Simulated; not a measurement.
# Cost against accuracy in the optics of LiTaO3, part 2 of 2

Settings are changed, step by step, from a base run on LiTaO3.

DFT, PBE, plane-wave PAW, default files, scalar-relativistic, independent-particle optical response without local fields.

So far. Step 5 (Scissors of 1.2 eV): ε∞ goes from 5.22 to 4.64, the least direct gap goes from 3.93 to 5.13 eV, the onset goes from 3.94 to 5.13 eV and the main peak goes from 5.69 to 6.89 eV, at about the same cost.

## (6) Scissors of 1.6 eV (continued)

The runs together, line E ∥ x or y. Im ε, E ∥ x or y against photon energy; read off at these points:

| photon energy (eV) | base run | scissors of 1.6 eV |
| --- | --- | --- |
| 3.50 | 0 | 0 |
| 4.00 | 0.316 | 0 |
| 4.50 | 5.63 | 0 |
| 5.00 | 8.73 | 0 |
| 5.50 | 8.40 | 0.0806 |
| 5.70 | 9.20 | 0.643 |
| 6.00 | 8.01 | 4.30 |
| 6.50 | 5.23 | 8.11 |
| 7.00 | 3.46 | 8.17 |
| 7.30 | 2.66 | 9.20 |
| 7.50 | 2.15 | 7.79 |
| 8.00 | 1.88 | 6.64 |
| 8.50 | 2.06 | 3.61 |
| 9.00 | 3.95 | 2.43 |
| 9.20 | 4.94 | 1.98 |
| 9.50 | 4.55 | 1.80 |
| 10.00 | 4.11 | 1.94 |
| 10.50 | 3.35 | 3.36 |
| 10.80 | 3.31 | 4.94 |
| 11.00 | 3.39 | 4.65 |
| 11.50 | 3.63 | 3.92 |
| 12.00 | 2.55 | 3.68 |
| 12.50 | 2.45 | 3.37 |
| 13.00 | 2.26 | 3.59 |
| 13.50 | 2.25 | 2.62 |
| 14.00 | 2.28 | 2.53 |

ε∞ goes from 5.22 to 4.49, the least direct gap goes from 3.93 to 5.53 eV, the onset goes from 3.94 to 5.53 eV and the main peak goes from 5.69 to 7.29 eV, at about the same cost.

## (7) Scissors of 2 eV

Input file input.yaml:

```yaml
crystal:
  lattice:
    - [2.577, 1.4878316437, 4.5943333333]
    - [-2.577, 1.4878316437, 4.5943333333]
    - [0.0, -2.9756632874, 4.5943333333]
  atoms:
    - { symbol: Ta, position: [0.4991, 0.4991, 0.4991] }
    - { symbol: Ta, position: [0.9991, 0.9991, 0.9991] }
    - { symbol: O, position: [0.1363, 0.77357, 0.38073] }
    - { symbol: O, position: [0.77357, 0.38073, 0.1363] }
    - { symbol: O, position: [0.38073, 0.1363, 0.77357] }
    - { symbol: O, position: [0.88073, 0.27357, 0.6363] }
    - { symbol: O, position: [0.6363, 0.88073, 0.27357] }
    - { symbol: O, position: [0.27357, 0.6363, 0.88073] }
    - { symbol: Li, position: [0.2192, 0.2192, 0.2192] }
    - { symbol: Li, position: [0.7192, 0.7192, 0.7192] }
kpoints:
  mp_grid: { grid: [6, 6, 6] }
scf:
  occupations: { method: fixed }
hamiltonian:
  xc: pbe
  pseudopotentials: { kind: paw }
output:
  optics:
    e_range: [0, 14]
    de: 0.05
    sigma: 0.1
    scissors: 2.0
    nscf_kmesh: { grid: [6, 6, 6] }
    bands: { spectra_wanted_up_to: 14 }
```

Started as:

```
dft run input.yaml --threads 4 --pin off --max-ram 8192MiB --backend cpu --events-out ev --progress --plain --runs-dir out
```

Numbers of over 12 decimals in the logs are rounded to 6 here.

What it wrote:

```text
[...]
Crystal: 10 atoms, lattice volume = 105.692 Å³
Basis set: ecut = 420 eV, 2079 PW (Γ)
Bands: 44, of which v1, the nominal top of the filled ones, is band 34 counted from 1 (33 counted from 0)
[...]
k-points: 32 of 216 (time reversal used)
[...]
SCF 1 converged in 9 iterations: F = -23690.731526 eV  dr2 = 1.76e-12
[...]
SCF converged after 9 iterations
Free energy (F): -23690.731526 eV
[...]
Fermi energy:    7.704023 eV
[...]
(head of the table of spectra)
# eps_inf(xx yy zz) = 4.381435 4.381435 4.283652
# eps_inf_bands = all
# eps_inf_summed_bands(xx yy zz) = 4.197641 4.197641 4.096031
# eps_inf_completed(xx yy zz) = 4.381435 4.381435 4.283652
# k_sum = mesh_cells
# eps2_relative_error = 0.0014
# eps_inf_relative_error = 0.0040
# f_sum_n_eff(xx yy zz) = 38.428150 38.428150 37.815032 of n_electrons = 68.000000
# f_sum_n_eff_momentum_only(xx yy zz) = 34.190838 34.190838 33.867215
# n_bands = 64
# n_bands_set_by = photon_energy
# valid_up_to_ev = 21.711555
[...]
# evaluated_top_ev = 91.800000
# all_electron_strengths = true
# band_completion = completed
# lanczos_steps = 9
# wanted_up_to_ev = 14.000000
# change_inside_cells = 0.0004 (estimated)
```

It took 48 s on 4 threads of Intel Xeon at 2.70GHz, shared host; peak memory 1.4 GiB.

Read-outs, printed or worked out from the files:

| Item | Value |
| --- | --- |
| electronic dielectric constant ε∞, mean over x, y and z (by symmetry where fewer were run) | 4.349 |
| absorption onset, first axis (α over 10⁴ cm⁻¹, or the direct gap if that lies higher) | 5.929 eV |
| main peak of Im epsilon, first axis | 7.694 eV |
| least direct gap on the mesh | 5.929 eV |
| bands summed | 64 |
| spectra valid up to | 21.71 eV |
| electrons in the f-sum | 38.43 |

The runs together, line E ∥ x or y. Im ε, E ∥ x or y against photon energy; read off at these points:

| photon energy (eV) | base run | scissors of 2 eV |
| --- | --- | --- |
| 3.50 | 0 | 0 |
| 4.00 | 0.316 | 0 |
| 4.50 | 5.63 | 0 |
| 5.00 | 8.73 | 0 |
| 5.50 | 8.40 | 0 |
| 5.70 | 9.20 | 8.4e-5 |
| 6.00 | 8.01 | 0.316 |
| 6.50 | 5.23 | 5.63 |
| 7.00 | 3.46 | 8.73 |
| 7.50 | 2.15 | 8.40 |
| 7.70 | 1.95 | 9.20 |
| 8.00 | 1.88 | 8.01 |
| 8.50 | 2.06 | 5.23 |
| 9.00 | 3.95 | 3.46 |
| 9.20 | 4.94 | 2.88 |
| 9.50 | 4.55 | 2.15 |
| 10.00 | 4.11 | 1.88 |
| 10.50 | 3.35 | 2.06 |
| 11.00 | 3.39 | 3.95 |
| 11.20 | 3.56 | 4.94 |
| 11.50 | 3.63 | 4.55 |
| 12.00 | 2.55 | 4.11 |
| 12.50 | 2.45 | 3.35 |
| 13.00 | 2.26 | 3.39 |
| 13.50 | 2.25 | 3.63 |
| 14.00 | 2.28 | 2.55 |

ε∞ goes from 5.22 to 4.35, the least direct gap goes from 3.93 to 5.93 eV, the onset goes from 3.94 to 5.93 eV and the main peak goes from 5.69 to 7.69 eV, at about the same cost.

## (8) Runs side by side

Times are for 4 threads of Intel Xeon at 2.70GHz, shared host. Results by setting:

| no. | run | least direct gap on the mesh (eV) | absorption onset, first axis (α over 10⁴ cm⁻¹, or the direct gap if that lies higher) (eV) | electronic dielectric constant ε∞, mean over x, y and z (by symmetry where fewer were run) | main peak of Im epsilon, first axis (eV) | time | memory (GiB) |
| --- | --- | --- | --- | --- | --- | --- | --- |
| 1 | spectrum | 3.929 | 3.935 | 5.219 | 5.694 | 44 s | 1.5 |
| 2 | scissors of 0.4 eV | 4.329 | 4.329 | 5.004 | 6.094 | 50 s | 1.5 |
| 3 | scissors of 0.8 eV | 4.729 | 4.729 | 4.813 | 6.494 | 45 s | 1.5 |
| 4 | scissors of 1.2 eV | 5.129 | 5.129 | 4.643 | 6.894 | 48 s | 1.5 |
| 5 | scissors of 1.6 eV | 5.529 | 5.529 | 4.489 | 7.294 | 48 s | 1.5 |
| 6 | scissors of 2 eV | 5.929 | 5.929 | 4.349 | 7.694 | 48 s | 1.4 |

## (9) Summary of results

| Property | Result |
| --- | --- |
| electronic dielectric constant ε∞, mean over x, y and z (by symmetry where fewer were run) (independent particles) | 5.22 |
| absorption onset, first axis (α over 10⁴ cm⁻¹, or the direct gap if that lies higher) | 3.94 eV |
| main peak of Im epsilon, first axis | 5.69 eV |

In words: ε∞ moves most in “scissors of 2 eV” (-17 %), “scissors of 1.6 eV” (-14 %) and “scissors of 1.2 eV” (-11 %). Absorption passes 10⁴ cm⁻¹ from the direct gap on, 3.93 eV, in the ultraviolet, so the visible is passed. Across the runs of step 8 the least direct gap on the mesh runs from 3.93 eV (spectrum) to 5.93 eV (scissors of 2 eV). Excitons and phonon-assisted transitions are missing, and so are local fields; PBE gaps are as a rule too small, which pulls the onset down and ε∞ up. In the base run ε includes the program's bounded estimate of what the bands above those summed add. Spin-orbit coupling is left out although heavy atoms are present.

[Logs are printed without paths, hosts, clocks, repeated set-up lines and the standing remarks that a program may print on its own settings, such as how far it seeks lower states.]

[Hosts, paths, dates, database ids (printed as entryN), source tags and the programs' standing remarks are cut or masked in the printed files.]
